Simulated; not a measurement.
# Collinear magnetic orders of KCo2Se2

Aim: find out whether KCo2Se2 carries moments, and which collinear order costs least.

Calculated with an electronic-structure code; PBE with U = 3.5 eV on Co d; plane-wave spin-polarised DFT, collinear, PAW, self-consistent single point; PAW set soft_1.

This is a report of a sequence of runs, with most program output left out.

In doubt: couplings from runs with rigid moments are approximate, which bears on exchange couplings and what follows from them.

**1. Set-up**

The structure is tetragonal, space group I4/mmm (No. 139). The conventional cell has a = 3.898 Å, b = 3.898 Å, c = 13.341 Å, α = 90.00°, β = 90.00°, γ = 90.00°. Nearest to K lie 8 Se at 3.41 Å. Nearest to Co lie 4 Se at 2.35 Å. Nearest to Se lie 4 Co at 2.35 Å and 4 K at 3.41 Å. Farther neighbours and most contacts between anions are not listed.

**2. Run 1 (ferro ++)**

The first start has every moment pointing the same way.

Input file input.yaml:

```yaml
crystal:
  lattice:
    - [-1.948806, 1.948806, 6.67027]
    - [1.948806, -1.948806, 6.67027]
    - [1.948806, 1.948806, -6.67027]
  atoms:
    - { symbol: K, position: [0.0, 0.0, 0.0] }
    - { symbol: Co, position: [0.25, 0.75, 0.5], spin: 3.0 }
    - { symbol: Co, position: [0.75, 0.25, 0.5], spin: 3.0 }
    - { symbol: Se, position: [0.349074, 0.349074, 0.0] }
    - { symbol: Se, position: [0.650926, 0.650926, 0.0] }
magnetization:
  spin_polarized: true
kpoints:
  mp_grid: { grid: [8, 8, 8] }
hamiltonian:
  xc: pbe
  hubbard:
    sites: [{ species: Co, l: d, u_eff: 3.5 }]
    projectors: ortho-atomic
  pseudopotentials: { kind: paw, paw: { folder: soft_1 } }
scf:
  occupations: { method: fermi_dirac, width: 0.05 }
checkpoint:
  write: ground.run
  compress: false
  write_wavefunctions: false
  write_every: 100000
output:
  write_density: true
  write_potential: true
  elf: true
  volumetric_format: npy
```

The run is started by

```console
dft run input.yaml --threads 4 --pin off --max-ram 8192MiB --backend cpu --events-out ev --progress --plain --runs-dir out
```

Wall time 12 min (4 threads of Arm Neoverse V2, shared host); peak memory 6.2 GiB.

The run was cut off at its time limit.

The program's message: “Error: SIGTERM received: cancelled ahead of the end of the searches for a lower state and the checks behind the self-consistent cycle: the result that stood is reported, with what was made of it, and …”

**3. Start 2: antiferro +−**

Now an order with opposed moments, at the same cutoff and smearing.

input.yaml: that of step 2 with these lines changed.

```diff
@@ -8,3 +8,3 @@
     - { symbol: Co, position: [0.25, 0.75, 0.5], spin: 3.0 }
-    - { symbol: Co, position: [0.75, 0.25, 0.5], spin: 3.0 }
+    - { symbol: Co, position: [0.75, 0.25, 0.5], spin: -3.0 }
     - { symbol: Se, position: [0.349074, 0.349074, 0.0] }
@@ -28,6 +28 @@
   write_every: 100000
-output:
-  write_density: true
-  write_potential: true
-  elf: true
-  volumetric_format: npy
```

Wall time 5.9 min (4 threads); peak memory 3.8 GiB; 23 min of CPU time.

Site moment by atom:

```
atom  site moment (μB)
  K1              0.00
 Co2              1.85
 Co3             -1.85
 Se4              0.03
 Se5             -0.03
```

The run ends antiferromagnetic, with moments up to 1.85 μB.

**4. Order 3, typed as antiferro q=(0,0,1/2) +−+−**

Wavevectors q are in fractions of the reciprocal vectors of the first cell as typed.

The shells start from the occupation matrices of the lowest run so far, in the hope that the orders share one orbital state.

The cell is doubled to 10 atoms to hold this order.

Input file input.yaml:

```yaml
crystal:
  lattice:
    - [-1.948806, 1.948806, 6.67027]
    - [1.948806, -1.948806, 6.67027]
    - [3.897612, 3.897612, -13.34054]
  atoms:
    - { symbol: K, position: [0.0, 0.0, 0.0] }
    - { symbol: K, position: [0.0, 0.0, 0.5] }
    - { symbol: Co, position: [0.25, 0.75, 0.25], spin: 3.0 }
    - { symbol: Co, position: [0.25, 0.75, 0.75], spin: -3.0 }
    - { symbol: Co, position: [0.75, 0.25, 0.25], spin: 3.0 }
    - { symbol: Co, position: [0.75, 0.25, 0.75], spin: -3.0 }
    - { symbol: Se, position: [0.349074, 0.349074, 0.0] }
    - { symbol: Se, position: [0.349074, 0.349074, 0.5] }
    - { symbol: Se, position: [0.650926, 0.650926, 0.0] }
    - { symbol: Se, position: [0.650926, 0.650926, 0.5] }
magnetization:
  spin_polarized: true
kpoints:
  mp_grid: { grid: [8, 8, 4] }
hamiltonian:
  xc: pbe
  hubbard:
    occupation_matrices:
      a1_more:
        matrix:
          - [0.9812, 0.0, 0.0, -0.0036, 0.0]
          - [0.0, 0.9533, 0.0, 0.0, 0.0]
          - [0.0, 0.0, 0.9805, 0.0, 0.0]
          - [-0.0036, 0.0, 0.0, 0.9772, 0.0]
          - [0.0, 0.0, 0.0, 0.0, 0.9703]
      a1_less:
        matrix:
          - [0.8942, 0.0, 0.0, 0.2218, 0.0]
          - [0.0, 0.7387, 0.0, 0.0, 0.0]
          - [0.0, 0.0, 0.1338, 0.0, 0.0]
          - [0.2218, 0.0, 0.0, 0.2058, 0.0]
          - [0.0, 0.0, 0.0, 0.0, 0.9703]
      a2_more:
        matrix:
          - [0.9812, 0.0, 0.0, -0.0036, 0.0]
          - [0.0, 0.9533, 0.0, 0.0, 0.0]
          - [0.0, 0.0, 0.9805, 0.0, 0.0]
          - [-0.0036, 0.0, 0.0, 0.9772, 0.0]
          - [0.0, 0.0, 0.0, 0.0, 0.9703]
      a2_less:
        matrix:
          - [0.8942, 0.0, 0.0, 0.2218, 0.0]
          - [0.0, 0.7387, 0.0, 0.0, 0.0]
          - [0.0, 0.0, 0.1338, 0.0, 0.0]
          - [0.2218, 0.0, 0.0, 0.2058, 0.0]
          - [0.0, 0.0, 0.0, 0.0, 0.9703]
    sites:
      - { site: 2, l: d, u_eff: 3.5, starting_ns: [{ spin: up, occupation_matrix: a1_more }, { spin: down, occupation_matrix: a1_less }] }
      - { site: 3, l: d, u_eff: 3.5, starting_ns: [{ spin: up, occupation_matrix: a1_less }, { spin: down, occupation_matrix: a1_more }] }
      - { site: 4, l: d, u_eff: 3.5, starting_ns: [{ spin: up, occupation_matrix: a2_more }, { spin: down, occupation_matrix: a2_less }] }
      - { site: 5, l: d, u_eff: 3.5, starting_ns: [{ spin: up, occupation_matrix: a2_less }, { spin: down, occupation_matrix: a2_more }] }
    projectors: ortho-atomic
  pseudopotentials: { kind: paw, paw: { folder: soft_1 } }
scf:
  occupations: { method: fermi_dirac, width: 0.05 }
  lower_state_search: "off"
checkpoint:
  write: ground.run
  compress: false
  write_wavefunctions: false
  write_every: 100000
```

Wall time 69 s (4 threads); peak memory 2.4 GiB.

Site moment by atom:

```
atom  site moment (μB)
  K1              0.00
  K2              0.00
 Co3              1.82
 Co4             -1.82
 Co5              1.82
 Co6             -1.82
 Se7              0.00
 Se8              0.00
 Se9              0.00
Se10              0.00
```

The run ends antiferromagnetic, with moments up to 1.82 μB.

**5. Run 4 (antiferro q=(0,1/2,0) +−+−)**

A self-consistent run from these starting moments shows which magnetic state they lead to.

To compare like with like, the orbital state of the lowest run so far is carried over.

This order needs a doubled cell of 10 atoms.

This run holds the same structure in another cell (b 7.217 → 14.434 Å, c 14.434 → 7.217 Å).

Input file input.yaml:

```yaml
crystal:
  lattice:
    - [-1.948806, 1.948806, 6.67027]
    - [3.897612, -3.897612, 13.34054]
    - [1.948806, 1.948806, -6.67027]
  atoms:
    - { symbol: K, position: [0.0, 0.0, 0.0] }
    - { symbol: K, position: [0.0, 0.5, 0.0] }
    - { symbol: Co, position: [0.25, 0.375, 0.5], spin: 3.0 }
    - { symbol: Co, position: [0.25, 0.875, 0.5], spin: -3.0 }
    - { symbol: Co, position: [0.75, 0.125, 0.5], spin: 3.0 }
    - { symbol: Co, position: [0.75, 0.625, 0.5], spin: -3.0 }
    - { symbol: Se, position: [0.349074, 0.174537, 0.0] }
    - { symbol: Se, position: [0.349074, 0.674537, 0.0] }
    - { symbol: Se, position: [0.650926, 0.325463, 0.0] }
    - { symbol: Se, position: [0.650926, 0.825463, 0.0] }
magnetization:
  spin_polarized: true
kpoints:
  mp_grid: { grid: [8, 4, 8] }
hamiltonian:
  xc: pbe
  hubbard:
    occupation_matrices:
      a1_more:
        matrix:
          - [0.9786, 0.0, 0.0, -0.0043, 0.0021]
          - [0.0, 0.9499, -0.0018, 0.0, 0.0]
          - [0.0, -0.0018, 0.9759, 0.0, 0.0]
          - [-0.0043, 0.0, 0.0, 0.9765, 0.0056]
          - [0.0021, 0.0, 0.0, 0.0056, 0.9729]
      a1_less:
        matrix:
          - [0.8709, 0.0, 0.0, 0.2373, 0.0863]
          - [0.0, 0.7413, 0.1103, 0.0, 0.0]
          - [0.0, 0.1103, 0.162, 0.0, 0.0]
          - [0.2373, 0.0, 0.0, 0.328, -0.2529]
          - [0.0863, 0.0, 0.0, -0.2529, 0.8548]
      a2_more:
        matrix:
          - [0.9786, 0.0, 0.0, -0.0043, 0.0021]
          - [0.0, 0.9499, -0.0018, 0.0, 0.0]
          - [0.0, -0.0018, 0.9759, 0.0, 0.0]
          - [-0.0043, 0.0, 0.0, 0.9765, 0.0056]
          - [0.0021, 0.0, 0.0, 0.0056, 0.9729]
      a2_less:
        matrix:
          - [0.8709, 0.0, 0.0, 0.2373, 0.0863]
          - [0.0, 0.7413, 0.1103, 0.0, 0.0]
          - [0.0, 0.1103, 0.162, 0.0, 0.0]
          - [0.2373, 0.0, 0.0, 0.328, -0.2529]
          - [0.0863, 0.0, 0.0, -0.2529, 0.8548]
    sites:
      - { site: 2, l: d, u_eff: 3.5, starting_ns: [{ spin: up, occupation_matrix: a1_more }, { spin: down, occupation_matrix: a1_less }] }
      - { site: 3, l: d, u_eff: 3.5, starting_ns: [{ spin: up, occupation_matrix: a1_less }, { spin: down, occupation_matrix: a1_more }] }
      - { site: 4, l: d, u_eff: 3.5, starting_ns: [{ spin: up, occupation_matrix: a2_more }, { spin: down, occupation_matrix: a2_less }] }
      - { site: 5, l: d, u_eff: 3.5, starting_ns: [{ spin: up, occupation_matrix: a2_less }, { spin: down, occupation_matrix: a2_more }] }
    projectors: ortho-atomic
  pseudopotentials: { kind: paw, paw: { folder: soft_1 } }
scf:
  occupations: { method: fermi_dirac, width: 0.05 }
  lower_state_search: "off"
checkpoint:
  write: ground.run
  compress: false
  write_wavefunctions: false
  write_every: 100000
```

It took 2.2 min on 4 threads; peak memory 3.5 GiB.

The program warns that the typed orbital occupations were not kept in this run.

The run ends antiferromagnetic, with moments up to 1.89 μB.

**6. Order 5, typed as antiferro +−**

The density is converged from the given moments; the state reached depends on that start.

An open shell under U can end in several orbital states, so this order is run again from the occupation matrices of the lowest run so far.

Input file input.yaml:

```yaml
crystal:
  lattice:
    - [-1.948806, 1.948806, 6.67027]
    - [1.948806, -1.948806, 6.67027]
    - [1.948806, 1.948806, -6.67027]
  atoms:
    - { symbol: K, position: [0.0, 0.0, 0.0] }
    - { symbol: Co, position: [0.25, 0.75, 0.5], spin: 3.0 }
    - { symbol: Co, position: [0.75, 0.25, 0.5], spin: -3.0 }
    - { symbol: Se, position: [0.349074, 0.349074, 0.0] }
    - { symbol: Se, position: [0.650926, 0.650926, 0.0] }
magnetization:
  spin_polarized: true
kpoints:
  mp_grid: { grid: [8, 8, 8] }
hamiltonian:
  xc: pbe
  hubbard:
    occupation_matrices:
      a1_more:
        matrix:
          - [0.9786, 0.0, 0.0, -0.0043, 0.0021]
          - [0.0, 0.9499, -0.0018, 0.0, 0.0]
          - [0.0, -0.0018, 0.9759, 0.0, 0.0]
          - [-0.0043, 0.0, 0.0, 0.9765, 0.0056]
          - [0.0021, 0.0, 0.0, 0.0056, 0.9729]
      a1_less:
        matrix:
          - [0.8709, 0.0, 0.0, 0.2373, 0.0863]
          - [0.0, 0.7413, 0.1103, 0.0, 0.0]
          - [0.0, 0.1103, 0.162, 0.0, 0.0]
          - [0.2373, 0.0, 0.0, 0.328, -0.2529]
          - [0.0863, 0.0, 0.0, -0.2529, 0.8548]
      a2_more:
        matrix:
          - [0.9786, 0.0, 0.0, -0.0043, 0.0021]
          - [0.0, 0.9499, -0.0018, 0.0, 0.0]
          - [0.0, -0.0018, 0.9759, 0.0, 0.0]
          - [-0.0043, 0.0, 0.0, 0.9765, 0.0056]
          - [0.0021, 0.0, 0.0, 0.0056, 0.9729]
      a2_less:
        matrix:
          - [0.8709, 0.0, 0.0, 0.2373, 0.0863]
          - [0.0, 0.7413, 0.1103, 0.0, 0.0]
          - [0.0, 0.1103, 0.162, 0.0, 0.0]
          - [0.2373, 0.0, 0.0, 0.328, -0.2529]
          - [0.0863, 0.0, 0.0, -0.2529, 0.8548]
    sites:
      - { site: 1, l: d, u_eff: 3.5, starting_ns: [{ spin: up, occupation_matrix: a1_more }, { spin: down, occupation_matrix: a1_less }] }
      - { site: 2, l: d, u_eff: 3.5, starting_ns: [{ spin: up, occupation_matrix: a2_less }, { spin: down, occupation_matrix: a2_more }] }
    projectors: ortho-atomic
  pseudopotentials: { kind: paw, paw: { folder: soft_1 } }
scf:
  occupations: { method: fermi_dirac, width: 0.05 }
  lower_state_search: "off"
checkpoint:
  write: ground.run
  compress: false
  write_wavefunctions: false
  write_every: 100000
```

Run time: 2.2 min. Hardware: 4 threads; peak memory 1.3 GiB.

The program warns that the typed orbital occupations were not kept in this run.

The run ends antiferromagnetic, with moments up to 1.85 μB.

It ends on the same state as the earlier run of this order.

**7. Energies of the orders**

Lowest of the starts tried; no proof of the ground state. Ranking, by row:

```
               typed order        final state  order kept  energy over the lowest (meV an atom)  energy (meV a magnetic atom)  largest moment (μB)  net moment (μB a cell)  atoms
antiferro q=(0,0,1/2) +-+-  antiferromagnetic         yes                                     0                             0                1.823                       0     10
              antiferro +-  antiferromagnetic         yes                                 5.986                         14.96                1.849                       0      5
antiferro q=(0,1/2,0) +-+-  antiferromagnetic         yes                                 13.07                         32.66                 1.89                       0     10
```

**8. Do the couplings give these energies?**

Couplings from a run on the lowest state (rigid moments), the nearest shells, then any above a tenth of the largest J:

```
 pair  distance (Å)  mean J (meV)  range within the shell (meV)
Co–Co          2.76         -5.78                            16
Co–Co          3.90         -2.67                           6.7
Co–Co          5.51         0.261                         0.082
Co–Co          6.16        -0.336                           1.5
Co–Co          6.67        -0.529                          0.98
Co–Co          7.22       -0.0647                         0.084
Co–Co          7.73       -0.0523                          0.21
Co–Co          7.80       -0.0369                          0.19
```

With E = −Σ J e·e over ordered pairs, summed pair by pair out to 10.26 Å, the orders cost (meV a magnetic atom):

```
               typed order  self-consistent  from the couplings
antiferro q=(0,0,1/2) +-+-              0.0                 0.0
              antiferro +-             15.0                25.5
antiferro q=(0,1/2,0) +-+-             32.7                55.3
```

**9. Outcome**

```yaml
lowest_state_found: antiferromagnetic (typed antiferro q=(0,0,1/2) +−+−)
largest_site_moment_in_that_state: 1.82 μB
net_moment_a_cell_in_that_state: 0 μB
next_state: antiferromagnetic, 15.0 meV a magnetic atom higher
```

Of the runs that finished, the antiferromagnetic state from the start «antiferro q=(0,0,1/2) +−+−» lies lowest, with moments up to 1.82 μB, 15 meV a magnetic atom below the next, another antiferromagnetic state. The moments on Co change by no more than 4 % between the orders, so they keep their size. A coupling run on the lowest state with moments reads a negative rotation (-6.1 meV a cell at q = (0.42, -0.50, 0.17) of its cell, a point of a coarse mesh), so another order, collinear or not, may lie lower; for orders in the ranking the self-consistent energies outweigh this reading. Some runs did not keep the orbital occupations they were started from; how far that moves their energies was not tested. The couplings rank the orders as the self-consistent runs do; the largest miss is 22.7 meV, on an order at 32.7 meV. Not in the ranking, since the run did not finish: «ferro ++».

Caveats: Only free energies at a smearing of 0.05 eV are compared; with states at the Fermi level the differences shift at zero width. Only 3 distinct collinear end states were compared; further patterns, canted and longer-period orders are not in the ranking. The cell is a computed entry of a database, at its computed volume; whether it is the phase that this substance takes at low temperature was not checked, so the results belong to this structure alone. The program's own search for lower states was off in the run that this rests on. This state has no gap, for one spin at least. Whether the real crystal is a metal was not checked: correlation or a distortion that this level or cell lacks can open a gap in such compounds, and a U can create order in a metal.

[Logs and program files are shortened in this print: banners, set-up blocks, solver, clock and traceback lines can be left out without a mark of their own.]

[Logs are printed without paths, hosts, clocks, repeated set-up lines and the standing remarks that a program may print on its own settings, such as how far it seeks lower states.]

[Hosts, paths, dates, database ids (printed as entryN), source tags and the programs' standing remarks are cut or masked in the printed files.]

[Where a cell is said to come from a database of computed structures, the database is the Materials Project.]
